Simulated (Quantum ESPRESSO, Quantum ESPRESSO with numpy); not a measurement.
# Calculated records

```xyz
3
Lattice="1.584 0.915 3.457 -1.584 0.915 3.457 0.000 -1.829 3.457" Properties=species:S:1:pos:R:3 pbc="T T T" subject="Band extrema and thermoelectric coefficients of MgO2" method="DFT PBEsol, scalar-relativistic, plane waves, PseudoDojo stringent norm-conserving pseudopotentials" program="Quantum ESPRESSO 7.5 and Quantum ESPRESSO with numpy post-processing" settings_of_one_run="cutoff 92 Ry, 9×9×9 k-mesh, fixed occupations, SCF threshold 1.00e-11 Ry" cost="6 runs, 2.9 min in all on 4 MPI ranks of Arm Neoverse V2, shared host (the runs of this entry)" notes="Semilocal functionals usually give gaps that are too small, and light masses that are too light along with them." gap="2.418 eV, direct" valence_band_maximum="T" conduction_band_minimum="T" electron_masses_m="0.714, 0.95, 0.95" hole_masses_along_100_from_the_top_branch_down_m="5.84, 0.602" hole_masses_along_001_from_the_top_branch_down_m="1.7, 1.7" seebeck_coefficient_at_300_k_n_type_1e19_cm_minus3_x_y_z="-282, -282, -285 µV/K" seebeck_coefficient_at_300_k_p_type_1e19_cm_minus3_x_y_z="528, 528, 532 µV/K"
Mg    0.000    0.000    0.000
O     0.000    0.000    4.450
O     0.000    0.000    5.920
```

[Launcher and loader lines and one remark on files are left out of these logs.]

[Logs are printed without paths, hosts, clocks, repeated set-up lines and the standing remarks that a program may print on its own settings, such as how far it seeks lower states.]

[Hosts, paths, dates, database ids (printed as entryN), source tags and the programs' standing remarks are cut or masked in the printed files.]
